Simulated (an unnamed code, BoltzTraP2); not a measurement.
# Carriers in CaC2, part 2 of 4

Aim: where do the bands of CaC2 have their extrema, how heavy are electrons and holes, and what Seebeck coefficient follows?

unnamed code; DFT PBEsol, scalar-relativistic, plane waves, PAW.

So far, gap on the ground-state mesh (eV): step 2 (a first look on a coarse mesh) 2.35; step 3 (relaxing cell and atoms, k-mesh 10×10×10, smearing width 0.02 eV) 2.19. The relaxed cell has a, b, c = 3.733, 4.844, 5.261 Å (conventional setting).

**5. Bands over the whole zone**

Transport needs the bands over the whole zone. They are solved at fixed density on 12×12×12 points, with empty bands.

Contents of input.yaml:

```yaml
crystal:
  lattice:
    - [-1.8665502128, 2.4222259218, 2.6303878161]
    - [1.8665502128, -2.4222259218, 2.6303878161]
    - [1.8665502128, 2.4222259218, -2.6303878161]
  atoms:
    - { symbol: Ca, position: [0.0, 0.0, 0.0] }
    - { symbol: C, position: [0.3703503543, 0.5, 0.8703503543] }
    - { symbol: C, position: [0.6296496457, 0.5, 0.1296496457] }
kpoints:
  mp_grid: { grid: [10, 10, 10] }
  band_path:
    path:
      - [[0.0, 0.0, 0.0], [0.5, 0.5, -0.5], [0.37588668, 0.62411332, -0.37588668]]
      - [[-0.37588668, 0.37588668, 0.37588668], [0.0, 0.0, 0.0], [0.46199701, -0.46199701, 0.46199701]]
      - [[0.53800299, 0.46199701, -0.46199701], [0.5, 0.5, -0.5]]
      - [[0.0, 0.0, 0.0], [0.0, 0.5, 0.0], [0.25, 0.25, 0.25], [0.5, 0.0, 0.0], [0.0, 0.0, 0.0], [0.0, 0.0, 0.5], [0.25, 0.25, 0.25]]
    npoints: 8
hamiltonian:
  xc: pbesol
scf:
  occupations: { method: gaussian, width: 0.01 }
  n_extra_bands: 9
output:
  eigenvalues: true
  boltztrap: { nscf_kmesh: [12, 12, 12] }
checkpoint:
  read: start.run
  write: ck
  compress: false
  write_wavefunctions: false
  write_every: 100000
```

Command:

```sh
$ dft run input.yaml --threads 2 --pin off --max-ram 5120MiB --backend cpu --events-out ev --progress --plain --runs-dir out
```

Numbers of over 12 decimals in the logs are rounded to 6 here.

The log of the run:

```text
Warning: checkpoint.read: basis.xc_grid differs: saved 2, current 1 (points along each axis for each point of the dense box; where the key is left out runs that use forces, runs that use the stress, dielectric runs by a finite field, finite-displacement phonons, runs of phonons.displacement_patterns under a GGA or a meta-GGA, phonons by method: dfpt, dielectric runs by the response, runs on support functions, runs on [...]
[...]
Crystal: 3 atoms, lattice volume = 47.570 Å³
Basis set: ecut = 420 eV, 927 PW (Γ)
Bands: 18, of which v1, the nominal top of the filled ones, is band 9 counted from 1 (8 counted from 0)
Symmetry: 8 space group operations
[...]
k-points: 171 of 1000
[...]
SCF iter   7: F=-2286.885993 eV  HF=-2286.885993 eV  |F-HF|=4.55e-13  |Δ(HF+E_count)|=  4.55e-13  Δρ=1.49e-9  dr2=5.75e-16  ethr=1.00e-12  ⟨swp⟩=1.0  Hψ=6841  notcnv=0
SCF 1 converged in 7 iterations: F = -2286.885993 eV  dr2 = 5.75e-16
[...]
NSCF: frozen V_eff on 92 k-points
[...]
SCF converged after 7 iterations
Free energy (F): -2286.885993 eV
[...]
Internal energy: -2286.885993 eV  (E = F + TS)
E sigma→0 (E₀):  -2286.885993 eV
Fermi energy:    5.567948 eV
[...]
--- Band table (eV; the first three rows and the last of 171) ---
  k-point 0: bands = [... 5 lower, 2.1716, 2.2233, 3.9556, 4.2047, 6.6605, 8.0178, 10.1558, 10.4430, ... 5 higher]
  k-point 1: bands = [... 5 lower, 1.6168, 2.7210, 3.8523, 4.0833, 6.8269, 8.3079, 10.3358, 10.3531, ... 5 higher]
  k-point 2: bands = [... 5 lower, 1.1610, 3.0458, 3.6447, 3.8662, 7.0891, 8.8470, 10.3267, 10.8218, ... 5 higher]
  k-point 170: bands = [... 5 lower, 1.0303, 2.2473, 3.3623, 3.5983, 8.8303, 9.3685, 11.2122, 11.9371, ... 5 higher]
```

Wall time 8.8 s (2 threads of Arm Neoverse V1, shared host); peak memory 0.38 GiB; 17 s of CPU time.

Electronic bands along the path, in eV, zero at the Fermi level of the run; v1 is the highest filled band, c1 the lowest empty one:

```
     point     v4     v3     v2     v1    c1    c2    c3    c4
         Γ  -3.40  -3.35  -1.61  -1.36  1.09  2.45  4.59  4.88
   halfway  -4.13  -3.79  -2.09  -1.76  3.06  3.67  3.79  6.12
         X  -4.54  -3.32  -2.21  -1.97  3.26  3.80  5.64  6.37
   halfway  -4.56  -3.26  -2.27  -2.07  3.65  3.90  5.39  6.05
        F2  -4.58  -3.09  -2.83  -1.82  4.15  4.56  4.73  5.41
jump to Σ0  -4.58  -3.09  -2.83  -1.82  4.15  4.56  4.73  5.41
   halfway  -4.17  -3.62  -2.11  -1.48  2.18  3.90  4.10  5.83
         Γ  -3.40  -3.35  -1.61  -1.36  1.09  2.45  4.59  4.88
   halfway  -5.17  -2.60  -2.02  -1.12  2.77  4.41  5.02  5.48
        Y0  -4.60  -3.31  -2.12  -1.98  3.29  3.87  5.52  6.34
jump to U0  -4.60  -3.31  -2.12  -1.98  3.29  3.87  5.52  6.34
   halfway  -4.55  -3.32  -2.18  -1.97  3.27  3.82  5.61  6.36
         X  -4.54  -3.32  -2.21  -1.97  3.26  3.80  5.64  6.37
 jump to Γ  -3.40  -3.35  -1.61  -1.36  1.09  2.45  4.59  4.88
   halfway  -4.00  -3.60  -2.05  -1.76  2.10  3.54  4.67  5.48
         R  -4.50  -4.01  -2.42  -1.88  3.21  5.22  5.67  6.06
   halfway  -4.47  -3.71  -2.55  -1.81  2.78  4.18  5.48  6.66
         W  -4.45  -3.10  -3.00  -1.75  2.63  3.28  5.29  6.78
   halfway  -5.05  -2.83  -2.65  -1.53  3.50  3.50  5.40  5.67
         S  -5.50  -2.80  -2.11  -1.29  3.67  4.36  5.17  5.86
   halfway  -4.81  -2.42  -1.88  -1.79  2.27  3.51  4.52  5.48
         Γ  -3.40  -3.35  -1.61  -1.36  1.09  2.45  4.59  4.88
   halfway  -4.54  -2.46  -2.02  -1.78  1.57  3.42  4.93  5.50
         T  -4.56  -2.53  -2.25  -1.85  1.37  2.73  6.12  6.13
   halfway  -4.51  -2.83  -2.65  -1.79  2.15  2.69  6.10  6.71
         W  -4.45  -3.10  -3.00  -1.75  2.63  3.28  5.29  6.78
```

The electronic bands as a text plot (rows in eV, shown from -5.5 to 5.6 only; labels by their first letter):

```
    5.3 | +      + +   +  +  ++  +  ++ ++ ++++++ +  +    ++     +
    4.9 |+   +    ++    +++++++++  + ++  +      + +  ++++++
    4.4 |++       ++++ ++ ++  +++   +           +++++++
    4.0 |  ++  +++++  +      +   ++   +   +    +   +
    3.5 |   ++++++  +  +    +  ++++  +     ++++++++ +     +
    3.0 |  ++           +           +  +++   ++         ++ ++   +
    2.6 |+++         +   +++  +    +  +   +++      + +++     ++++
    2.1 | +           +      +       +              +
    1.6 |              +    +       +                +   +++  +
    1.2 |+              ++++       +                  +++   ++
    0.7 |
    0.3 |
   -0.2 |
   -0.7 |
   -1.1 |                     **                 **
   -1.6 |****      ***********  *  ***     ******  ********    **
   -2.0 | *********   **    ******* *******      ****    ******
   -2.5 |        ** **     * **        ****    **  ***   ******
   -3.0 |         **           *           ********   ***      **
   -3.4 |**   **** ********     ******     *
   -3.9 |  ***         *   *        *******          ****
   -4.3 |   ****** ****     *     *   *******            **  ****
   -4.8 |         *          *  **           **     *      **
   -5.3 |                     **               *****
         Γ      XF|Σ      Γ     YX|Γ    R   W    S    Γ      T  W
```

On this path the gap is indirect, 2.18 eV, with the valence top between Γ and Y0 and the conduction bottom at Γ. The least direct gap is 2.46 eV.

**6. Locating the extrema**

An extremum need not lie on a mesh point. Small steps around each candidate give slope and curvature, and a Newton step moves towards the true extremum.

input.yaml, the sections that differ from step 5:

```yaml
kpoints:
  mp_grid: { grid: [10, 10, 10] }
output:
  eigenvalues: true
  eigenstates:
    kpoints:
      - [0.25, -0.25, 0.25]
      - [0.228176049, -0.228176049, 0.271823951]
      - [0.278320984, -0.278320984, 0.278320984]
      - [0.28075484, -0.21924516, 0.21924516]
      - [0.254594096, -0.254594096, 0.285457823]
      - [0.214542177, -0.214542177, 0.245405904]
      - [0.256315093, -0.21282118, 0.243684907]
      - [0.21282118, -0.256315093, 0.28717882]
      - [0.291772916, -0.248279004, 0.248279004]
      - [0.248279004, -0.291772916, 0.291772916]
      - [0.271823951, -0.271823951, 0.228176049]
      - [0.221679016, -0.221679016, 0.221679016]
      - [0.21924516, -0.28075484, 0.28075484]
      - [0.245405904, -0.245405904, 0.214542177]
      - [0.285457823, -0.285457823, 0.254594096]
      - [0.243684907, -0.28717882, 0.256315093]
      - [0.28717882, -0.243684907, 0.21282118]
      - [0.208227084, -0.251720996, 0.251720996]
      - [0.251720996, -0.208227084, 0.208227084]
# crystal, hamiltonian, scf, checkpoint: as in step 5
```

The log of the run:

```text
[...]
Crystal: 3 atoms, lattice volume = 47.570 Å³
Basis set: ecut = 420 eV, 927 PW (Γ)
Bands: 18, of which v1, the nominal top of the filled ones, is band 9 counted from 1 (8 counted from 0)
Symmetry: 8 space group operations
[...]
k-points: 171 of 1000
[...]
SCF iter   7: F=-2286.885993 eV  HF=-2286.885993 eV  |F-HF|=4.55e-13  |Δ(HF+E_count)|=  4.55e-13  Δρ=1.49e-9  dr2=5.75e-16  ethr=1.00e-12  ⟨swp⟩=1.0  Hψ=6841  notcnv=0
SCF 1 converged in 7 iterations: F = -2286.885993 eV  dr2 = 5.75e-16
[...]
SCF converged after 7 iterations
Free energy (F): -2286.885993 eV
[...]
Internal energy: -2286.885993 eV  (E = F + TS)
E sigma→0 (E₀):  -2286.885993 eV
Fermi energy:    5.567948 eV
[...]
--- Band table (eV; the first three rows and the last of 171) ---
  k-point 0: bands = [... 5 lower, 2.1716, 2.2233, 3.9556, 4.2047, 6.6605, 8.0178, 10.1558, 10.4430, ... 5 higher]
  k-point 1: bands = [... 5 lower, 1.6168, 2.7210, 3.8523, 4.0833, 6.8269, 8.3079, 10.3358, 10.3531, ... 5 higher]
  k-point 2: bands = [... 5 lower, 1.1610, 3.0458, 3.6447, 3.8662, 7.0891, 8.8470, 10.3267, 10.8218, ... 5 higher]
  k-point 170: bands = [... 5 lower, 1.0303, 2.2473, 3.3623, 3.5983, 8.8303, 9.3685, 11.2122, 11.9371, ... 5 higher]
```

It took 4.4 s on 2 threads; peak memory 0.38 GiB; 8.6 s of CPU time.

**7. Search between mesh points**

input.yaml, the sections that differ from step 6:

```yaml
output:
  eigenvalues: true
  eigenstates:
    kpoints:
      - [0.26568962, -0.26568962, 0.26568962]
      - [0.25841497, -0.25841497, 0.27296427]
      - [0.275129948, -0.275129948, 0.275129948]
      - [0.275941234, -0.255438007, 0.255438007]
      - [0.267220986, -0.267220986, 0.277508895]
      - [0.253870346, -0.253870346, 0.264158255]
      - [0.267794651, -0.25329668, 0.263584589]
      - [0.25329668, -0.267794651, 0.27808256]
      - [0.279613926, -0.265115955, 0.265115955]
      - [0.265115955, -0.279613926, 0.279613926]
      - [0.27296427, -0.27296427, 0.25841497]
      - [0.256249292, -0.256249292, 0.256249292]
      - [0.255438007, -0.275941234, 0.275941234]
      - [0.264158255, -0.264158255, 0.253870346]
      - [0.277508895, -0.277508895, 0.267220986]
      - [0.263584589, -0.27808256, 0.267794651]
      - [0.27808256, -0.263584589, 0.25329668]
      - [0.251765315, -0.266263286, 0.266263286]
      - [0.266263286, -0.251765315, 0.251765315]
# crystal, kpoints, hamiltonian, scf, checkpoint: as in step 6
```

The log of the run:

```text
[...]
Crystal: 3 atoms, lattice volume = 47.570 Å³
Basis set: ecut = 420 eV, 927 PW (Γ)
Bands: 18, of which v1, the nominal top of the filled ones, is band 9 counted from 1 (8 counted from 0)
Symmetry: 8 space group operations
[...]
k-points: 171 of 1000
[...]
--- Band table (eV; the first three rows and the last of 171) ---
  k-point 0: bands = [... 5 lower, 2.1716, 2.2233, 3.9556, 4.2047, 6.6605, 8.0178, 10.1558, 10.4430, ... 5 higher]
  k-point 1: bands = [... 5 lower, 1.6168, 2.7210, 3.8523, 4.0833, 6.8269, 8.3079, 10.3358, 10.3531, ... 5 higher]
  k-point 2: bands = [... 5 lower, 1.1610, 3.0458, 3.6447, 3.8662, 7.0891, 8.8470, 10.3267, 10.8218, ... 5 higher]
  k-point 170: bands = [... 5 lower, 1.0303, 2.2473, 3.3623, 3.5983, 8.8303, 9.3685, 11.2122, 11.9371, ... 5 higher]
[key lines of the parts left out:]
SCF converged after 7 iterations
Free energy (F): -2286.885993 eV
Fermi energy:    5.567948 eV
```

Wall time 4.5 s (2 threads); peak memory 0.38 GiB.

**8. Curvature at the band edges**

The curvature is taken from levels at small steps around each extremum, in 13 directions and at two step lengths.

input.yaml, the sections that differ from step 7:

```yaml
output:
  eigenvalues: true
  eigenstates:
    kpoints:
      - [0.0, 0.0, 0.0]
      - [-0.002376566, 0.002376566, 0.002376566]
      - [0.003084074, -0.003084074, 0.003084074]
      - [0.003349114, 0.003349114, -0.003349114]
      - [0.000500284, -0.000500284, 0.003861255]
      - [-0.003861255, 0.003861255, -0.000500284]
      - [0.000687695, 0.004048667, -0.000687695]
      - [-0.004048667, -0.000687695, 0.004048667]
      [... 204 more points cut here ...]
# crystal, kpoints, hamiltonian, scf, checkpoint: as in step 7
```

The log of the run:

```text
[...]
Crystal: 3 atoms, lattice volume = 47.570 Å³
Basis set: ecut = 420 eV, 927 PW (Γ)
Bands: 18, of which v1, the nominal top of the filled ones, is band 9 counted from 1 (8 counted from 0)
Symmetry: 8 space group operations
[...]
k-points: 171 of 1000
[...]
SCF iter   7: F=-2286.885993 eV  HF=-2286.885993 eV  |F-HF|=4.55e-13  |Δ(HF+E_count)|=  4.55e-13  Δρ=1.49e-9  dr2=5.75e-16  ethr=1.00e-12  ⟨swp⟩=1.0  Hψ=6841  notcnv=0
SCF 1 converged in 7 iterations: F = -2286.885993 eV  dr2 = 5.75e-16
[...]
SCF converged after 7 iterations
Free energy (F): -2286.885993 eV
[...]
Internal energy: -2286.885993 eV  (E = F + TS)
E sigma→0 (E₀):  -2286.885993 eV
Fermi energy:    5.567948 eV
[...]
--- Band table (eV; the first three rows and the last of 171) ---
  k-point 0: bands = [... 5 lower, 2.1716, 2.2233, 3.9556, 4.2047, 6.6605, 8.0178, 10.1558, 10.4430, ... 5 higher]
  k-point 1: bands = [... 5 lower, 1.6168, 2.7210, 3.8523, 4.0833, 6.8269, 8.3079, 10.3358, 10.3531, ... 5 higher]
  k-point 2: bands = [... 5 lower, 1.1610, 3.0458, 3.6447, 3.8662, 7.0891, 8.8470, 10.3267, 10.8218, ... 5 higher]
  k-point 170: bands = [... 5 lower, 1.0303, 2.2473, 3.3623, 3.5983, 8.8303, 9.3685, 11.2122, 11.9371, ... 5 higher]
```

Wall time 7 s (2 threads); peak memory 0.38 GiB.

Numbers from this step:

```
gap                             : 2.152 eV
least direct gap at the extrema : 2.456 eV
```

Principal masses from central differences at 0.008 and 0.03 1/Å; none where several bands meet, where no mass tensor could be fitted or where the gap at the point is too small for a parabola. Band extrema:

```
      band       point      k1       k2      k3  valleys in the zone  degeneracy  E - E_VBM (eV)  direct gap there (eV)  m1 (m_e)  m2 (m_e)  m3 (m_e)  DOS mass of one valley (m_e)  conductivity mass (m_e)  non-parabolicity (1/eV)
conduction           Γ       0        0       0                    1           1           2.152                  2.456     0.385     0.574      1.35                         0.668                     0.59                        -
conduction           T       0        0    -0.5                    2           1           2.433                  3.229     0.382     0.393      2.58                         0.729                    0.541                        -
   valence  Γ-Y_0 0.57  0.2656  -0.2656  0.2656                    2           1               0                  4.249     0.484      1.95      3.02                          1.42                     1.03                        -
   valence           Γ       0        0       0                    1           1         -0.3037                  2.456      0.88      1.52      1.98                          1.38                     1.31                        -
```

Cartesian directions of the cell. Directional masses, by row:

```
      band       point  branch from the edge  offset from the edge (eV)  m along 100 (m_e)  m along 010 (m_e)  m along 001 (m_e)  m along 110 (m_e)  m along 101 (m_e)  m along 011 (m_e)  m along 111 (m_e)
conduction           Γ                     1                          0               1.34              0.574              0.385              0.807              0.598              0.461               0.59
conduction           T                     1                          0              0.754              0.625              0.383               2.57              0.507              0.474              0.873
   valence  Γ-Y_0 0.57                     1                          0               1.83              0.453               2.68              0.809               2.12              0.879               1.06
   valence           Γ                     1                          0               1.52              0.889               2.03               1.12               1.73                1.2                1.3
```

The band alignment (eV, zero at the valence-band maximum):

```
                    energy (eV)
      conduction Γ         2.15
      conduction T         2.43
valence Γ-Y_0 0.57         0.00
         valence Γ        -0.30
```

The refined gap is 2.152 eV, 33 meV under the value on the ground-state mesh, which misses an extremum.

(Part 2 of 4 ends here.)

[Launcher and loader lines and one remark on files are left out of these logs.]

[Logs are printed without paths, hosts, clocks, repeated set-up lines and the standing remarks that a program may print on its own settings, such as how far it seeks lower states.]

[Hosts, paths, dates, database ids (printed as entryN), source tags and the programs' standing remarks are cut or masked in the printed files.]
